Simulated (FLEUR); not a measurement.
# Collinear magnetic orders of GdCoC2 with FLEUR

A self-consistent run ends on one state, which hangs on the start. Several orders of GdCoC2 are started in FLEUR and their energies compared.

Method: PBE with U = 6 eV on Gd f; all-electron FLAPW, Dirac cores, scalar-relativistic bands, in FLEUR MaX-R8.1.

## 1. The structure

Symmetry: Amm2, No. 38, orthorhombic system. The conventional cell has a = 3.643 Å, b = 4.484 Å, c = 6.004 Å, α = 90.00°, β = 90.00°, γ = 90.00°. Nearest to Gd lie 8 C at 2.66 to 2.68 Å and 6 Co at 2.94 to 2.97 Å. Co has 4 C at 1.93 to 1.97 Å and 6 Gd at 2.94 to 2.97 Å nearest. Nearest to C lie 1 C at 1.37 Å and 2 Co at 1.93 to 1.97 Å and 4 Gd at 2.66 to 2.68 Å. Farther neighbours are not listed.

Coordinates:

```cif
data_structure
_symmetry_space_group_name_H-M 'P 1'
_symmetry_Int_Tables_number 1
_cell_length_a 3.6430
_cell_length_b 3.7467
_cell_length_c 3.7467
_cell_angle_alpha 73.506
_cell_angle_beta 90.000
_cell_angle_gamma 90.000
_cell_volume 49.04
loop_
_atom_site_label
_atom_site_type_symbol
_atom_site_fract_x
_atom_site_fract_y
_atom_site_fract_z
_atom_site_occupancy
Gd1 Gd 0.00000 0.00388 0.00388 1
Co2 Co 0.50000 0.38828 0.38828 1
C3 C 0.50000 0.84969 0.54313 1
C4 C 0.50000 0.54313 0.84969 1
```

The cell comes from a database of computed structures and need not be the stable phase.

## 2. Run 1 (ferro ++)

The parallel start is the test of whether parallel moments hold. The U counters the self-interaction that shrinks the moments of a localised shell.

The file n_mmp_mat seeds the f occupations with whole cubic orbitals by Hund's first rule, so that the U acts from the first pass. inpgen writes inp.xml from crystal.txt; cutoffs, mixing, functional, smearing and local orbitals are then set in the file. The k list default-1 (kpts.xml, not shown) is a Γ-centred 8×8×8 mesh; where the ranks do not divide the number of points, some are split in two of half the weight. The seed on Co dies away in this run, so the pattern is judged on the other seeded atoms.

The input, inp.xml:

```
<?xml version="1.0" encoding="UTF-8" standalone="no"?>
<fleurInput fleurInputVersion="0.39">
   <comment>
      GdCoC2
   </comment>
   <calculationSetup>
      <cutoffs Kmax="4.4" Gmax="13.2" GmaxXC="13.2" numbands="0"/>
      <scfLoop itmax="120" minDistance="0.0001" maxIterBroyd="15" imix="Anderson" alpha="0.05" precondParam="0.0" spinf="2.0" sdNocoIR="T"/>
      <coreElectrons ctail="T" frcor="F" kcrel="0" coretail_lmax="0"/>
      <xcFunctional name="pbe" relativisticCorrections="F"/>
      <magnetism jspins="2"/>
      <soc l_soc="F" theta="0.0" phi="0.0" spav="F"/>
      <expertModes spex="0" secvar="F"/>
      <geometryOptimization l_f="F" forcealpha="1.0" forcemix="BFGS" epsdisp="0.00001" epsforce="0.00001"/>
      <ldaU l_linMix="F" mixParam="0.05" spinf="1.0"/>
   </calculationSetup>
   <cell>
      <bzIntegration valenceElectrons="43.0" mode="hist" fermiSmearingEnergy="0.00183747">
         <kPointListSelection listName="default-1"/>
         <xi:include xmlns:xi="http://www.w3.org/2001/XInclude" href="kpts.xml"> </xi:include>
      </bzIntegration>
      <xi:include xmlns:xi="http://www.w3.org/2001/XInclude" href="sym.xml"> </xi:include>
      <bulkLattice scale="1.0">
         <bravaisMatrix>
            <row-1>    6.8842582501499550     0.0000000000000000     0.0000000000000000</row-1>
            <row-2>    0.0000000000000000     4.2365608510310055     5.6728634153320145</row-2>
            <row-3>    0.0000000000000000    -4.2365608510310055     5.6728634153320145</row-3>
         </bravaisMatrix>
      </bulkLattice>
   </cell>
   <atomSpecies>
      <species name="Gadolinium7.002" element="Gd" atomicNumber="64">
         <mtSphere radius="2.8" gridPoints="925" logIncrement="0.014"/>
         <atomicCutoffs lmax="10" lnonsphr="8"/>
         <electronConfig flipSpins="F">
            <coreConfig>(1s1/2) (2s1/2) (2p1/2) (2p3/2) (3s1/2) (3p1/2) (3p3/2) (4s1/2) (3d3/2) (3d5/2) (4p1/2) (4p3/2) (4d3/2) (4d5/2)</coreConfig>
            <valenceConfig>(5s1/2) (5p1/2) (5p3/2) (6s1/2) (4f5/2) (4f7/2) (5d3/2) (5d5/2)</valenceConfig>
            <stateOccupation state="(4f5/2)" spinUp="2.501" spinDown="0.499"/>
            <stateOccupation state="(4f7/2)" spinUp="4.0" spinDown="0.0"/>
            <stateOccupation state="(5d3/2)" spinUp="0.4" spinDown="0.0"/>
            <stateOccupation state="(5d5/2)" spinUp="0.6" spinDown="0.0"/>
         </electronConfig>
         <energyParameters s="6" p="6" d="5" f="4"/>
         <ldaU l="3" U="6.0" J="0.0" l_amf="F"/>
         <lo type="SCLO" l="0" n="5" eDeriv="0"/>
         <lo type="SCLO" l="1" n="5" eDeriv="0"/>
      </species>
      <species name="Cobalt (Co2.001" element="Co" atomicNumber="27">
         <mtSphere radius="2.3" gridPoints="761" logIncrement="0.016"/>
         <atomicCutoffs lmax="8" lnonsphr="6"/>
         <electronConfig flipSpins="F">
            <coreConfig>(1s1/2) (2s1/2) (2p1/2) (2p3/2)</coreConfig>
            <valenceConfig>(3s1/2) (3p1/2) (3p3/2) (4s1/2) (3d3/2) (3d5/2)</valenceConfig>
            <stateOccupation state="(3d3/2)" spinUp="1.5005" spinDown="1.2995"/>
            <stateOccupation state="(3d5/2)" spinUp="3.0" spinDown="1.2"/>
         </electronConfig>
         <energyParameters s="4" p="4" d="3" f="4"/>
         <lo type="SCLO" l="0" n="3" eDeriv="0"/>
         <lo type="SCLO" l="1" n="3" eDeriv="0"/>
      </species>
      <species name="Carbon (C)" element="C" atomicNumber="6">
         <mtSphere radius="1.27" gridPoints="421" logIncrement="0.024"/>
         <atomicCutoffs lmax="6" lnonsphr="4"/>
         <electronConfig flipSpins="F">
            <coreConfig>(1s1/2)</coreConfig>
            <valenceConfig>(2s1/2) (2p1/2) (2p3/2)</valenceConfig>
            <stateOccupation state="(2p1/2)" spinUp="0.333333" spinDown="0.333333"/>
            <stateOccupation state="(2p3/2)" spinUp="0.666667" spinDown="0.666667"/>
         </electronConfig>
         <energyParameters s="2" p="2" d="3" f="4"/>
      </species>
   </atomSpecies>
   <atomGroups>
      <atomGroup species="Gadolinium7.002">
         <relPos label="                   1">.0000000000 .0038847200 .0038847200</relPos>
         <force calculate="T" relaxXYZ="TTT"/>
      </atomGroup>
      <atomGroup species="Cobalt (Co2.001">
         <relPos label="                   2">1.000/2.000 .3882841200 .3882841200</relPos>
         <force calculate="T" relaxXYZ="TTT"/>
      </atomGroup>
      <atomGroup species="Carbon (C)">
         <relPos label="                   3">1.000/2.000 -.1503146200 -.4568667800</relPos>
         <relPos label="                   4">1.000/2.000 -.4568667800 -.1503146200</relPos>
         <force calculate="T" relaxXYZ="TTT"/>
      </atomGroup>
   </atomGroups>
   <output dos="F" band="F" slice="F">
      <bandDOS minEnergy="-.5*Htr" maxEnergy="0.5*Htr" sigma="0.015" storeEVData="T"/>
      <plotting iplot="0" polar="F">
         <plot TwoD="T" vec1="  1.0  0.0  0.0" vec2="  0.0  1.0  0.0" vec3="  0.0  0.0  1.0" zero="  0.0  0.0  0.0" file="plot"/>
      </plotting>
      <moessbauerParams electricFieldGradient="F" isomerShift="F" coreHyperfine="F" valenceHyperfine="F"/>
   </output>
</fleurInput>
```

The input, crystal.txt:

```
GdCoC2
&input film=F cartesian=F /
3.64299258000  0.00000000000  0.00000000000
0.00000000000  2.24189145500  3.00195004000
0.00000000000  -2.24189145500  3.00195004000
1.8897261246
1.0 1.0 1.0

4
64 0.00000000000  0.00388472000  0.00388472000 : 7.002
27 0.50000000000  0.38828412000  0.38828412000 : 2.001
6 0.50000000000  0.84968538000  0.54313322000
6 0.50000000000  0.54313322000  0.84968538000

&kpt div1=8 div2=8 div3=8 gamma=T /
```

Command:

```bash
$ OMP_NUM_THREADS=1 inpgen -f crystal.txt > inpgen.log  # inp.xml is then edited as shown
$ OMP_NUM_THREADS=1 mpirun -n 4 fleur_MPI > fleur.log
```

Output:

```text
Welcome to FLEUR        (www.flapw.de)
      MaX-Release 8.1          (www.max-centre.eu)

 ========== k-point set info ==========
 Selected k-point list: default-1
 k-point list type: mesh
 0 x 0 x 0
 Number of k points: 108

 ------------Calculation Setup---------------------------
 Number of MPI-tasks      :            4
 Number of PE/node        :            4
 Number of OMP-threads    :            1
 k-points in parallel     :            4
 pe's per k-point         :            1
 No of k-point loops      :           27
 Eigenvalue solver        :       lapack
 Number of basis functions:          510
 Approximate size of matrices (H+S) per k-point:         0.008 GB
 --------------------------------------------------------
 Iteration:     1   Distance:      31.39806420 me/bohr^3
 Iteration:     2   Distance:      29.53897151 me/bohr^3
 Iteration:     3   Distance:      22.47929888 me/bohr^3
 Iteration:     4   Distance:      15.50966143 me/bohr^3
 Iteration:     5   Distance:      14.64377582 me/bohr^3
 Iteration:     6   Distance:       5.80865034 me/bohr^3
 Iteration:     7   Distance:       6.09211005 me/bohr^3
 Iteration:     8   Distance:       4.63646754 me/bohr^3
 Iteration:     9   Distance:       4.05267398 me/bohr^3
 Iteration:    10   Distance:       2.94497284 me/bohr^3
[... 15 iterations left out ...]
 Iteration:    26   Distance:       0.00912446 me/bohr^3
 Iteration:    27   Distance:       0.00138333 me/bohr^3
 Iteration:    28   Distance:       0.00253107 me/bohr^3
 Iteration:    29   Distance:       0.00100541 me/bohr^3
 Iteration:    30   Distance:       0.00098259 me/bohr^3
 Iteration:    31   Distance:       0.00090207 me/bohr^3
 Iteration:    32   Distance:       0.00026564 me/bohr^3
 Iteration:    33   Distance:       0.00018990 me/bohr^3
 Iteration:    34   Distance:       0.00013183 me/bohr^3
 Iteration:    35   Distance:       0.00008542 me/bohr^3

 ********************************************************************
 Run finished successfully
 Stop message:
   all done
 ********************************************************************

--- out.xml (last complete iteration) ---
<iteration numberForCurrentRun="   35" overallNumber="   35">
         [... left out ...]
         <bandgap value="0.0101455154" units="eV"/>
         <sumValenceSingleParticleEnergies value="-13.0103604900" units="Htr"/>
         <FermiEnergy value="0.4637941089" units="Htr"/>
         <valenceDensity>
            <mtCharges spin="1">
               <mtCharge atomType="1" total="11.6231930" s="1.0833571" p="3.0252622" d="0.5087524" f="6.9954731"/>
               <mtCharge atomType="2" total="8.1651866" s="1.2215659" p="3.2787918" d="3.6295667" f="0.0262215"/>
               <mtCharge atomType="3" total="0.8702067" s="0.3001498" p="0.5610290" d="0.0080606" f="0.0008114"/>
            </mtCharges>
            <mtCharges spin="2">
               <mtCharge atomType="1" total="4.5453299" s="1.0726986" p="2.9983566" d="0.3970680" f="0.0668293"/>
               <mtCharge atomType="2" total="8.2764526" s="1.2254832" p="3.2758696" d="3.7396432" f="0.0263137"/>
               <mtCharge atomType="3" total="0.8807480" s="0.3033332" p="0.5684428" d="0.0079949" f="0.0008189"/>
            </mtCharges>
            <spinDependentCharge spin="1" total="25.0185100" interstitial="3.4897171" mtSpheres="21.5287929"/>
            <spinDependentCharge spin="2" total="17.9814900" interstitial="3.3982113" mtSpheres="14.5832787"/>
            <totalCharge value="43.0000000000"/>
         </valenceDensity>
         [... left out ...]
         <allElectronCharges>
            <spinDependentCharge spin="1" total="55.0185100" interstitial="3.4900666" mtSpheres="51.5284434"/>
            <spinDependentCharge spin="2" total="47.9814900" interstitial="3.3985622" mtSpheres="44.5829277"/>
            <totalCharge value="102.9999999870"/>
         </allElectronCharges>
         <magneticMomentsInMTSpheres units="muBohr">
            <globalMagMoment atomType="1" vec="0.00000   0.00000   7.07786"/>
            <localMagMoment atomType="1" vec="0.00000   0.00000   7.07786"/>
            <globalMagMoment atomType="2" vec="0.00000   0.00000  -0.11127"/>
            <localMagMoment atomType="2" vec="0.00000   0.00000  -0.11127"/>
            <globalMagMoment atomType="3" vec="0.00000   0.00000  -0.01054"/>
            <localMagMoment atomType="3" vec="0.00000   0.00000  -0.01054"/>
         </magneticMomentsInMTSpheres>
         <moessbauerParams unitsHFF="kG" unitsIS="e/bohr^3" unitsEFG="Htr/bohr^2">
         </moessbauerParams>
         <totalEnergy value="   -12750.2725234812" units="Htr">
            <sumOfEigenvalues value="    -7768.6069452055">
               <coreElectrons value="-7755.5965847155"/>
               <valenceElectrons value="-13.0103604900"/>
            </sumOfEigenvalues>
            <densityCoulombPotentialIntegral value="-21141.3685688326"/>
            <densityEffectivePotentialIntegral value="-21560.1798379839"/>
            <chargeDenXCDenIntegral value="-320.9758502632"/>
            <FockExchangeEnergyValence value="0.0000000000"/>
            <FockExchangeEnergyCore value="0.0000000000"/>
            <atomTypeDependentContributions atomType="1">
               <electronNucleiInteractionDifferentMTs value="13844.5000716068"/>
               <MadelungTerm value="-34.1363324517"/>
            </atomTypeDependentContributions>
            <atomTypeDependentContributions atomType="2">
               <electronNucleiInteractionDifferentMTs value="1671.2493433089"/>
               <MadelungTerm value="-8.8784033992"/>
            </atomTypeDependentContributions>
            <atomTypeDependentContributions atomType="3">
               <electronNucleiInteractionDifferentMTs value="81.6819142417"/>
               <MadelungTerm value="-10.5100436298"/>
            </atomTypeDependentContributions>
            <dftUCorrection value="-0.7708270579"/>
            <tkbTimesEntropy value="0.0004666456"/>
            <freeEnergy value="-12750.2729901268"/>
            <extrapolationTo0K value="-12750.2727568040"/>
         </totalEnergy>
         <ldaUDensityMatrix>
            <densityMatrixFor spin="1" atomType="1" uIndex="1" l="3" U="6.00000000" J="0.00000000">
               (+0.99944,+0.00000) (+0.00000,+0.00000) (+0.00046,-0.00049) (+0.00000,+0.00000) (-0.00072,+0.00067) (+0.00000,+0.00000) (+0.00126,+0.00000)
               (+0.00000,+0.00000) (+1.00034,+0.00000) (+0.00000,+0.00000) (-0.00151,-0.00004) (+0.00000,+0.00000) (-0.00161,+0.00000) (+0.00000,+0.00000)
               (+0.00046,+0.00049) (+0.00000,+0.00000) (+0.99872,+0.00000) (+0.00000,+0.00000) (-0.00185,+0.00000) (+0.00000,+0.00000) (-0.00072,-0.00067)
               (+0.00000,+0.00000) (-0.00151,+0.00004) (+0.00000,+0.00000) (+0.99849,+0.00000) (+0.00000,+0.00000) (-0.00151,+0.00004) (+0.00000,+0.00000)
               (-0.00072,-0.00067) (+0.00000,+0.00000) (-0.00185,+0.00000) (+0.00000,+0.00000) (+0.99872,+0.00000) (+0.00000,+0.00000) (+0.00046,+0.00049)
               (+0.00000,+0.00000) (-0.00161,+0.00000) (+0.00000,+0.00000) (-0.00151,-0.00004) (+0.00000,+0.00000) (+1.00034,+0.00000) (+0.00000,+0.00000)
               (+0.00126,+0.00000) (+0.00000,+0.00000) (-0.00072,+0.00067) (+0.00000,+0.00000) (+0.00046,-0.00049) (+0.00000,+0.00000) (+0.99944,+0.00000)
            </densityMatrixFor>
            <densityMatrixFor spin="2" atomType="1" uIndex="1" l="3" U="6.00000000" J="0.00000000">
               (+0.00987,+0.00000) (+0.00000,+0.00000) (+0.00163,-0.00013) (+0.00000,+0.00000) (-0.00261,+0.00089) (+0.00000,+0.00000) (+0.00074,+0.00000)
               (+0.00000,+0.00000) (+0.01088,+0.00000) (+0.00000,+0.00000) (-0.00209,-0.00007) (+0.00000,+0.00000) (-0.00353,+0.00000) (+0.00000,+0.00000)
               (+0.00163,+0.00013) (+0.00000,+0.00000) (+0.00922,+0.00000) (+0.00000,+0.00000) (-0.00453,+0.00000) (+0.00000,+0.00000) (-0.00261,-0.00089)
               (+0.00000,+0.00000) (-0.00209,+0.00007) (+0.00000,+0.00000) (+0.00689,+0.00000) (+0.00000,+0.00000) (-0.00209,+0.00007) (+0.00000,+0.00000)
               (-0.00261,-0.00089) (+0.00000,+0.00000) (-0.00453,+0.00000) (+0.00000,+0.00000) (+0.00922,+0.00000) (+0.00000,+0.00000) (+0.00163,+0.00013)
               (+0.00000,+0.00000) (-0.00353,+0.00000) (+0.00000,+0.00000) (-0.00209,-0.00007) (+0.00000,+0.00000) (+0.01088,+0.00000) (+0.00000,+0.00000)
               (+0.00074,+0.00000) (+0.00000,+0.00000) (-0.00261,+0.00089) (+0.00000,+0.00000) (+0.00163,-0.00013) (+0.00000,+0.00000) (+0.00987,+0.00000)
            </densityMatrixFor>
         </ldaUDensityMatrix>
         <ldaUDensityMatrixConvergence>
            <distance spin="1" distance="0.000000"/>
            <distance spin="2" distance="0.000000"/>
         </ldaUDensityMatrixConvergence>
         <densityConvergence units="me/bohr^3">
            <chargeDensity spin="1" distance="0.0000771112"/>
            <chargeDensity spin="2" distance="0.0000243530"/>
            <overallChargeDensity distance="0.0000760429"/>
            <spinDensity distance="0.0000854160"/>
         </densityConvergence>
      </iteration>
```

It took 4.2 min on 4 MPI ranks of Intel Xeon Platinum 8488C (Sapphire Rapids), shared host; peak memory 0.46 GiB; 17 min of CPU time.

Spin moment in the muffin-tin sphere by atom:

| atom | spin moment in the muffin-tin sphere (μB) |
| --- | --- |
| Gd1 | 7.08 |
| Co2 | -0.11 |
| C3 | -0.01 |
| C4 | -0.01 |

Numbers from this step:

* free energy: -346952.6031 eV
* program's band gap on this mesh (in a metal only a level spacing): 0.01015 eV
* magnetization: 7.037 μB
* final state: ferromagnetic, with opposed induced moments

After 35 cycles the largest moment stands at 7.08 μB.

[end of part 1 of 4]

[Logs and program files are shortened in this print: banners, set-up blocks, solver, clock and traceback lines can be left out without a mark of their own.]

[Logs are printed without paths, hosts, clocks, repeated set-up lines and the standing remarks that a program may print on its own settings, such as how far it seeks lower states.]

[Hosts, paths, dates, database ids (printed as entryN), source tags and the programs' standing remarks are cut or masked in the printed files.]

[Where a cell is said to come from a database of computed structures, the database is the Materials Project.]
